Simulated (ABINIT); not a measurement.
BeS (F-43m), treated twice.

The database entry behind the starting cell differs from later determinations by our own check (0.1 to 0.3 % short, probably kX units), so it need not match the best structure at ambient conditions.

```xyz
2
Lattice="0.0000 2.4250 2.4250 2.4250 0.0000 2.4250 2.4250 2.4250 0.0000" Properties=species:S:1:pos:R:3 pbc="T T T"
Be    0.0000    0.0000    0.0000
S     1.2125    1.2125    1.2125
```

The cell and positions come from the Crystallography Open Database and are kept as given unless a step says otherwise.

The first (ABINIT, G0W0 on PBE, norm-conserving files, 4×4×4 mesh, 44 bands, screening to 152.4 eV, Godby-Needs plasmon pole) moved the gap on the mesh from 3.11 eV to 4.43 eV.

**Question.** What gap does the second give (ABINIT, one-shot SEX on PBE, norm-conserving files, 4×4×4 mesh, 44 bands, screening to 152.4 eV, static)?

2.77 eV, that is −1.65 eV from the first. Screened exchange alone lacks the Coulomb hole, so its gap is no guide.

In the one-shot SEX run levels were corrected at 2 k points alone, so a gap called «on the mesh» is the least over those, and an edge elsewhere would be missed.

The 4×4×4 mesh is coarse for this cell, which bears on the long-range parts of exchange and screening.

Wall times in the study that this comes from, which may hold more runs than are used here (ABINIT, PBE, BeS, 2 atoms, k-mesh 4×4×4, cutoff 38 Ha), all on 1 thread of Arm Neoverse V2, shared host:

| run | bands | screening cutoff | frequencies | wall time |
| --- | --- | --- | --- | --- |
| states at fixed density | 48 | – | – | 12 s |
| screening | 44 | 5.6 Ha | plasmon pole | 7.9 s |
| G0W0 self-energy | 44 | 5.6 Ha | plasmon pole | 4.3 s |
| one-shot SEX self-energy | 44 | 5.6 Ha | – | 1.7 s |

Each time is that of one step. Some steps read the files of earlier runs, which need not all be listed here.

[Paths, hosts, dates, memory and timing lines, banners, echoed tables and standing remarks are left out of the program output.]

[Logs are printed without paths, hosts, clocks, repeated set-up lines and the standing remarks that a program may print on its own settings, such as how far it seeks lower states.]

[Runs of the session that timed out or met a known fault of the program may be left out.]

[Hosts, paths, dates, database ids (printed as entryN), source tags and the programs' standing remarks are cut or masked in the printed files.]

[G0W0 gaps are taken among the corrected bands and points alone; a level outside them can change the order at an edge.]

[Where the unnamed code stands beside ABINIT at settings called matched, ABINIT's density can come from a denser mesh and the files from another edition; pairs whose starting gaps differed by over 0.03 eV were left out, so agreement reads better than it is.]
